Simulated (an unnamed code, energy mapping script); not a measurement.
# EuO: exchange couplings from total energies

Aim: the exchange couplings of EuO from the energies of a few collinear orders, and the ordering temperature that they give.

Program: the unnamed code. Level of theory: PBEsol with U = 1.5 eV on Eu f, ortho-atomic projectors; plane waves, U on orthogonalised atomic orbitals unless named otherwise, collinear spin, no spin–orbit coupling. Results are calculated unless marked as measured.

The experiments to compare with:

“Growth of EuO single crystals at reduced temperatures” (2016, arxiv:1611.07465) quotes from earlier work for EuO, rock salt (undoped EuO, earlier literature): ordering temperature (Curie temperature of pristine EuO) 69 K [literature value quoted for comparison].

Most raw output is cut from this account.

## Step 1: Set-up

Symmetry: Fm-3m, No. 225, cubic system. The conventional cell has a = 5.144 Å, b = 5.144 Å, c = 5.144 Å, α = 90.00°, β = 90.00°, γ = 90.00°. Nearest to Eu lie 6 O at 2.57 Å. Nearest to O lie 6 Eu at 2.57 Å. Farther neighbours and most contacts between anions are not listed.

The U corrects the self-interaction that lets semilocal functionals spread d and f electrons too far. Its value here is typed, not computed.

## Step 2: Probe run

One run in the crystal's own cell, under PBEsol with U = 4.8 eV on Eu f, ortho-atomic projectors, shows which elements keep a moment. Transition or f elements with 0.3 μB or more enter the spin model; moments induced on other atoms do not.

The input, input.yaml:

```yaml
crystal:
  lattice:
    - [0.0, 2.57195, 2.57195]
    - [2.57195, 0.0, 2.57195]
    - [2.57195, 2.57195, 0.0]
  atoms:
    - { symbol: Eu, position: [0.0, 0.0, 0.0], spin: 7.0 }
    - { symbol: O, position: [0.5, 0.5, 0.5] }
magnetization:
  spin_polarized: true
kpoints:
  mp_grid: { grid: [9, 9, 9] }
hamiltonian:
  xc: pbesol
  hubbard:
    sites: [{ species: Eu, l: f, u_eff: 4.8 }]
    projectors: ortho-atomic
scf:
  occupations: { method: fermi_dirac, width: 0.05 }
output:
  eigenvalues: true
```

On the command line:

```sh
> dft run input.yaml --threads 4 --pin off --max-ram 8192MiB --backend cpu --events-out ev --progress --plain --runs-dir out
```

Wall time 3.4 s (4 threads of Arm Neoverse V2, shared host); peak memory 0.39 GiB; 9.7 s of CPU time.

Spin moment in the sphere by atom:

```csv
atom,spin moment in the sphere (μB)
Eu1,6.74
O2,-0.09
```

The run ends ferromagnetic; Eu carries the moments.

## Step 3: One set of occupation matrices for all orders

A corrected shell can settle in several orbital fillings. One parallel run, with an occupation width a fifth wider than the orders use, therefore is to supply the occupation matrices. All orders start from them.

input.yaml, the sections that differ from step 2:

```yaml
kpoints:
  mp_grid: { grid: [13, 13, 13] }
hamiltonian:
  xc: pbesol
  hubbard:
    sites: [{ species: Eu, l: f, u_eff: 1.5 }]
    projectors: ortho-atomic
scf:
  occupations: { method: fermi_dirac, width: 0.06 }
# crystal, magnetization, output: as in step 2
```

The job ended after 3.5 s (4 threads; peak memory 0.43 GiB; 12 s of CPU time).

Numbers from this step:

```
final state                       : ferromagnetic
electrons in the corrected shells : 6.831 e
largest moment                    : 6.658 μB
```

## Step 4: Order 1: parallel, cell A of 4 atoms

Each cell gets its own parallel run on the same mesh, so that most of the mesh error cancels in the differences.

The input, input.yaml:

```yaml
crystal:
  lattice:
    - [0.0, -2.57195, -2.57195]
    - [-2.57195, 0.0, -2.57195]
    - [2.57195, 2.57195, -5.1439]
  atoms:
    - { symbol: Eu, position: [0.5, 0.5, 0.5], spin: 7.0 }
    - { symbol: Eu, position: [0.0, 0.0, 0.0], spin: 7.0 }
    - { symbol: O, position: [0.75, 0.75, 0.75] }
    - { symbol: O, position: [0.25, 0.25, 0.25] }
magnetization:
  spin_polarized: true
kpoints:
  mp_grid: { grid: [13, 13, 13] }
hamiltonian:
  xc: pbesol
  hubbard:
    sites:
      - { species: Eu, l: f, u_eff: 1.5 }
      - { site: 0, l: f, u_eff: 1.5, starting_ns: [{ spin: up, occupation_matrix: eu1_major }, { spin: down, occupation_matrix: eu1_minor }] }
      - { site: 1, l: f, u_eff: 1.5, starting_ns: [{ spin: up, occupation_matrix: eu1_major }, { spin: down, occupation_matrix: eu1_minor }] }
    projectors: ortho-atomic
    occupation_matrices:
      eu1_major:
        matrix:
          - [0.961, 0.0, 0.0, 0.0, 0.0, 0.0, 0.0]
          - [0.0, 0.975, 0.0, 0.0, 0.0, 0.011, 0.0]
          - [0.0, 0.0, 0.975, 0.0, 0.0, 0.0, -0.011]
          - [0.0, 0.0, 0.0, 0.984, 0.0, 0.0, 0.0]
          - [0.0, 0.0, 0.0, 0.0, 0.968, 0.0, 0.0]
          - [0.0, 0.011, 0.0, 0.0, 0.0, 0.97, 0.0]
          - [0.0, 0.0, -0.011, 0.0, 0.0, 0.0, 0.97]
      eu1_minor:
        matrix:
          - [0.007, 0.0, 0.0, 0.0, 0.0, 0.0, 0.0]
          - [0.0, 0.004, 0.0, 0.0, 0.0, -0.002, 0.0]
          - [0.0, 0.0, 0.004, 0.0, 0.0, 0.0, 0.002]
          - [0.0, 0.0, 0.0, 0.002, 0.0, 0.0, 0.0]
          - [0.0, 0.0, 0.0, 0.0, 0.001, 0.0, 0.0]
          - [0.0, -0.002, 0.0, 0.0, 0.0, 0.005, 0.0]
          - [0.0, 0.0, 0.002, 0.0, 0.0, 0.0, 0.005]
scf:
  occupations: { method: fermi_dirac, width: 0.05 }
output:
  eigenvalues: true
  write_density: true
  write_potential: true
  elf: true
  volumetric_format: npy
```

It took 88 s on 4 threads; peak memory 2.3 GiB.

Spin moment in the sphere by atom:

```csv
atom,spin moment in the sphere (μB)
Eu1,6.66
Eu2,6.66
O3,-0.09
O4,-0.09
```

The run ends ferromagnetic.

Spin density in the ac plane at fractional y = 0.000, with atoms of Eu within 0.2 Å of it.

Ten even steps from '_' (0 e/Å³) to '@' (16 e/Å³), each cell a mean:
```
##++::__________________..==
::::..____________________..
____________________________
____________________________
____________________________
____________________________
____________________________
____________________________
____________________________
____________________________
____________________________
____________________________
____________________________
____________________________
____________________________
____________________________
____________________________
____________________________
____________________________
____________________________
____________________________
..______________________..::
++--____________________::++
@@**..__________________::##
```
Columns run along a (3.6 Å), rows up along c (6.3 Å). Atoms in or near the plane, at fractional coordinates: Eu at (0.00, 0.00).

ELF in the ac plane at fractional y = 0.000, with atoms of Eu within 0.2 Å of it. It is the smooth field of the valence electrons, not physical close to the nuclei.

Ten even steps from '0' (0.04) to '9' (0.78), each cell a mean:
```
14996100014996
88995101102699
99974013310269
67641036763114
23210158987310
00000268999631
00001368999852
10001246888753
10000124565532
00000001122211
00000000000000
00000000000000
00000000000000
01112111000000
12344432100000
13578875310000
13689997520000
02589998520000
10158998410122
52124776201466
97311353114799
99841011026999
48973000027984
04995100027981
```
Columns run along a (3.6 Å), rows up along c (6.3 Å). Atoms in or near the plane, at fractional coordinates: Eu at (0.00, 0.00).

## Step 5: Order 2: compensated +−, cell A of 4 atoms

This order reverses 6 of the 12 neighbours at 3.64 Å, 6 of the 6 neighbours at 5.14 Å and 12 of the 24 neighbours at 6.30 Å, counted for an average magnetic atom.

input.yaml, as its differences from that of step 4:

```diff
@@ -7,3 +7,3 @@
     - { symbol: Eu, position: [0.5, 0.5, 0.5], spin: 7.0 }
-    - { symbol: Eu, position: [0.0, 0.0, 0.0], spin: 7.0 }
+    - { symbol: Eu, position: [0.0, 0.0, 0.0], spin: -7.0 }
     - { symbol: O, position: [0.75, 0.75, 0.75] }
@@ -20,3 +20,3 @@
       - { site: 0, l: f, u_eff: 1.5, starting_ns: [{ spin: up, occupation_matrix: eu1_major }, { spin: down, occupation_matrix: eu1_minor }] }
-      - { site: 1, l: f, u_eff: 1.5, starting_ns: [{ spin: up, occupation_matrix: eu1_major }, { spin: down, occupation_matrix: eu1_minor }] }
+      - { site: 1, l: f, u_eff: 1.5, starting_ns: [{ spin: up, occupation_matrix: eu1_minor }, { spin: down, occupation_matrix: eu1_major }] }
     projectors: ortho-atomic
```

It took 83 s on 4 threads; peak memory 2.5 GiB.

Spin moment in the sphere by atom:

```csv
atom,spin moment in the sphere (μB)
Eu1,6.62
Eu2,-6.62
O3,0.00
O4,0.00
```

The run ends antiferromagnetic, 49.41 meV a magnetic atom above the parallel order of its cell (energies taken at zero occupation width, not the printed F).

Spin density in the ac plane at fractional y = 0.000, with atoms of Eu within 0.2 Å of it.

Ten even steps from '0' (-16 e/Å³) to '9' (0 e/Å³), each cell a mean:
```
24799999999985
77899999999998
99999999999999
99999999999999
99999999999999
99999999999999
99999999999999
99999999999999
99999999999999
99999999999999
99999999999999
99999999999999
99999999999999
99999999999999
99999999999999
99999999999999
99999999999999
99999999999999
99999999999999
99999999999999
99999999999999
89999999999987
46999999999974
03899999999972
```
Columns run along a (3.6 Å), rows up along c (6.3 Å). Atoms in or near the plane, at fractional coordinates: Eu at (0.00, 0.00).

ELF in the ac plane at fractional y = 0.000, with atoms of Eu within 0.2 Å of it. It is the smooth field of the valence electrons, not physical close to the nuclei.

Ten even steps from '0' (0.04) to '9' (0.78), each cell a mean:
```
14996100014996
88995101102699
99974013310269
67641036763114
22210158987310
00000268999630
00001368999852
10000246888753
10000124555532
00000001122211
00000000000000
00000000000000
00000000000000
01111110000000
12344432100000
13578875310000
13689997520000
01589998520000
10158998410122
52124776201466
97311353113799
99841011026999
48973000027984
04995100027981
```
Columns run along a (3.6 Å), rows up along c (6.3 Å). Atoms in or near the plane, at fractional coordinates: Eu at (0.00, 0.00).

## Step 6: Order 3: parallel, cell B of 4 atoms

The parallel order again, as the reference for this cell.

This run holds the same structure in another cell (c 6.300 → 5.144 Å, α 73.2 → 90.0°, β 73.2 → 90.0°, γ 60.0 → 90.0°).

input.yaml, as its differences from that of step 5:

```diff
@@ -3,9 +3,9 @@
     - [0.0, -2.57195, -2.57195]
-    - [-2.57195, 0.0, -2.57195]
-    - [2.57195, 2.57195, -5.1439]
+    - [0.0, 2.57195, -2.57195]
+    - [5.1439, 0.0, 0.0]
   atoms:
     - { symbol: Eu, position: [0.5, 0.5, 0.5], spin: 7.0 }
-    - { symbol: Eu, position: [0.0, 0.0, 0.0], spin: -7.0 }
-    - { symbol: O, position: [0.75, 0.75, 0.75] }
-    - { symbol: O, position: [0.25, 0.25, 0.25] }
+    - { symbol: Eu, position: [0.0, 0.0, 0.0], spin: 7.0 }
+    - { symbol: O, position: [0.5, 0.5, 0.0] }
+    - { symbol: O, position: [0.0, 0.0, 0.5] }
 magnetization:
@@ -13,3 +13,3 @@
 kpoints:
-  mp_grid: { grid: [13, 13, 13] }
+  mp_grid: { grid: [11, 11, 8] }
 hamiltonian:
@@ -20,3 +20,3 @@
       - { site: 0, l: f, u_eff: 1.5, starting_ns: [{ spin: up, occupation_matrix: eu1_major }, { spin: down, occupation_matrix: eu1_minor }] }
-      - { site: 1, l: f, u_eff: 1.5, starting_ns: [{ spin: up, occupation_matrix: eu1_minor }, { spin: down, occupation_matrix: eu1_major }] }
+      - { site: 1, l: f, u_eff: 1.5, starting_ns: [{ spin: up, occupation_matrix: eu1_major }, { spin: down, occupation_matrix: eu1_minor }] }
     projectors: ortho-atomic
@@ -45,5 +45 @@
   eigenvalues: true
-  write_density: true
-  write_potential: true
-  elf: true
-  volumetric_format: npy
```

It took 26 s on 4 threads; peak memory 0.96 GiB.

The run ends ferromagnetic. For each magnetic atom its energy differs from the parallel run of the first cell by -0.02 meV, an error that one common reference would have brought in.

## Step 7: Compensated +− start in cell B (4 atoms)

This order reverses 8 of the 12 neighbours at 3.64 Å, 0 of the 6 neighbours at 5.14 Å and 16 of the 24 neighbours at 6.30 Å, counted for an average magnetic atom.

input.yaml, as its differences from that of step 6:

```diff
@@ -7,3 +7,3 @@
     - { symbol: Eu, position: [0.5, 0.5, 0.5], spin: 7.0 }
-    - { symbol: Eu, position: [0.0, 0.0, 0.0], spin: 7.0 }
+    - { symbol: Eu, position: [0.0, 0.0, 0.0], spin: -7.0 }
     - { symbol: O, position: [0.5, 0.5, 0.0] }
@@ -20,3 +20,3 @@
       - { site: 0, l: f, u_eff: 1.5, starting_ns: [{ spin: up, occupation_matrix: eu1_major }, { spin: down, occupation_matrix: eu1_minor }] }
-      - { site: 1, l: f, u_eff: 1.5, starting_ns: [{ spin: up, occupation_matrix: eu1_major }, { spin: down, occupation_matrix: eu1_minor }] }
+      - { site: 1, l: f, u_eff: 1.5, starting_ns: [{ spin: up, occupation_matrix: eu1_minor }, { spin: down, occupation_matrix: eu1_major }] }
     projectors: ortho-atomic
```

It took 29 s on 4 threads; peak memory 1 GiB.

The run ends antiferromagnetic, 45.04 meV a magnetic atom above the parallel order of its cell (energies taken at zero occupation width, not the printed F).

## Step 8: Parallel start in cell C (6 atoms)

A new cell needs its own zero of energy.

input.yaml, as its differences from that of step 7:

```diff
@@ -2,10 +2,12 @@
   lattice:
-    - [0.0, -2.57195, -2.57195]
+    - [0.0, 2.57195, 2.57195]
     - [0.0, 2.57195, -2.57195]
-    - [5.1439, 0.0, 0.0]
+    - [-7.71585, -2.57195, 0.0]
   atoms:
-    - { symbol: Eu, position: [0.5, 0.5, 0.5], spin: 7.0 }
-    - { symbol: Eu, position: [0.0, 0.0, 0.0], spin: -7.0 }
+    - { symbol: Eu, position: [0.0, 0.0, 0.0], spin: 7.0 }
+    - { symbol: Eu, position: [0.333333333, 0.333333333, 0.666666667], spin: 7.0 }
+    - { symbol: Eu, position: [0.666666667, 0.666666667, 0.333333333], spin: 7.0 }
+    - { symbol: O, position: [0.833333333, 0.833333333, 0.666666667] }
+    - { symbol: O, position: [0.166666667, 0.166666667, 0.333333333] }
     - { symbol: O, position: [0.5, 0.5, 0.0] }
-    - { symbol: O, position: [0.0, 0.0, 0.5] }
 magnetization:
@@ -13,3 +15,3 @@
 kpoints:
-  mp_grid: { grid: [11, 11, 8] }
+  mp_grid: { grid: [11, 11, 11] }
 hamiltonian:
@@ -20,3 +22,4 @@
       - { site: 0, l: f, u_eff: 1.5, starting_ns: [{ spin: up, occupation_matrix: eu1_major }, { spin: down, occupation_matrix: eu1_minor }] }
-      - { site: 1, l: f, u_eff: 1.5, starting_ns: [{ spin: up, occupation_matrix: eu1_minor }, { spin: down, occupation_matrix: eu1_major }] }
+      - { site: 1, l: f, u_eff: 1.5, starting_ns: [{ spin: up, occupation_matrix: eu1_major }, { spin: down, occupation_matrix: eu1_minor }] }
+      - { site: 2, l: f, u_eff: 1.5, starting_ns: [{ spin: up, occupation_matrix: eu1_major }, { spin: down, occupation_matrix: eu1_minor }] }
     projectors: ortho-atomic
```

It took 67 s on 4 threads; peak memory 2 GiB.

The run ends ferromagnetic. For each magnetic atom its energy differs from the parallel run of the first cell by -0.11 meV, an error that one common reference would have brought in.

## Step 9: Uncompensated ++− start in cell C (6 atoms)

This order reverses 5.33 of the 12 neighbours at 3.64 Å, 1.33 of the 6 neighbours at 5.14 Å and 16 of the 24 neighbours at 6.30 Å, counted for an average magnetic atom.

input.yaml, as its differences from that of step 8:

```diff
@@ -8,3 +8,3 @@
     - { symbol: Eu, position: [0.333333333, 0.333333333, 0.666666667], spin: 7.0 }
-    - { symbol: Eu, position: [0.666666667, 0.666666667, 0.333333333], spin: 7.0 }
+    - { symbol: Eu, position: [0.666666667, 0.666666667, 0.333333333], spin: -7.0 }
     - { symbol: O, position: [0.833333333, 0.833333333, 0.666666667] }
@@ -23,3 +23,3 @@
       - { site: 1, l: f, u_eff: 1.5, starting_ns: [{ spin: up, occupation_matrix: eu1_major }, { spin: down, occupation_matrix: eu1_minor }] }
-      - { site: 2, l: f, u_eff: 1.5, starting_ns: [{ spin: up, occupation_matrix: eu1_major }, { spin: down, occupation_matrix: eu1_minor }] }
+      - { site: 2, l: f, u_eff: 1.5, starting_ns: [{ spin: up, occupation_matrix: eu1_minor }, { spin: down, occupation_matrix: eu1_major }] }
     projectors: ortho-atomic
```

Wall time 63 s (4 threads); peak memory 2 GiB.

The run ends ferrimagnetic, 32.91 meV a magnetic atom above the parallel order of its cell (energies taken at zero occupation width, not the printed F).

## Step 10: Parallel start in cell D (6 atoms)

This run holds the same structure in another cell (b 3.637 → 5.144 Å, c 8.133 → 6.300 Å, α 102.9 → 114.1°, β 102.9 → 106.8°).

input.yaml, as its differences from that of step 9:

```diff
@@ -2,12 +2,12 @@
   lattice:
-    - [0.0, 2.57195, 2.57195]
-    - [0.0, 2.57195, -2.57195]
-    - [-7.71585, -2.57195, 0.0]
+    - [0.0, -2.57195, -2.57195]
+    - [-5.1439, 0.0, 0.0]
+    - [2.57195, 5.1439, -2.57195]
   atoms:
+    - { symbol: Eu, position: [0.666666667, 0.666666667, 0.333333333], spin: 7.0 }
+    - { symbol: Eu, position: [0.333333333, 0.333333333, 0.666666667], spin: 7.0 }
     - { symbol: Eu, position: [0.0, 0.0, 0.0], spin: 7.0 }
-    - { symbol: Eu, position: [0.333333333, 0.333333333, 0.666666667], spin: 7.0 }
-    - { symbol: Eu, position: [0.666666667, 0.666666667, 0.333333333], spin: -7.0 }
-    - { symbol: O, position: [0.833333333, 0.833333333, 0.666666667] }
-    - { symbol: O, position: [0.166666667, 0.166666667, 0.333333333] }
-    - { symbol: O, position: [0.5, 0.5, 0.0] }
+    - { symbol: O, position: [0.666666667, 0.166666667, 0.333333333] }
+    - { symbol: O, position: [0.333333333, 0.833333333, 0.666666667] }
+    - { symbol: O, position: [0.0, 0.5, 0.0] }
 magnetization:
@@ -23,3 +23,3 @@
       - { site: 1, l: f, u_eff: 1.5, starting_ns: [{ spin: up, occupation_matrix: eu1_major }, { spin: down, occupation_matrix: eu1_minor }] }
-      - { site: 2, l: f, u_eff: 1.5, starting_ns: [{ spin: up, occupation_matrix: eu1_minor }, { spin: down, occupation_matrix: eu1_major }] }
+      - { site: 2, l: f, u_eff: 1.5, starting_ns: [{ spin: up, occupation_matrix: eu1_major }, { spin: down, occupation_matrix: eu1_minor }] }
     projectors: ortho-atomic
```

Wall time 2 min (4 threads); peak memory 3.1 GiB.

The run ends ferromagnetic. For each magnetic atom its energy differs from the parallel run of the first cell by -0.09 meV, an error that one common reference would have brought in.

[end of part 1 of 2]

[Logs and program files are shortened in this print: banners, set-up blocks, solver, clock and traceback lines can be left out without a mark of their own.]

[Logs are printed without paths, hosts, clocks, repeated set-up lines and the standing remarks that a program may print on its own settings, such as how far it seeks lower states.]

[Hosts, paths, dates, database ids (printed as entryN), source tags and the programs' standing remarks are cut or masked in the printed files.]

[Where a cell is said to come from a database of computed structures, the database is the Materials Project.]
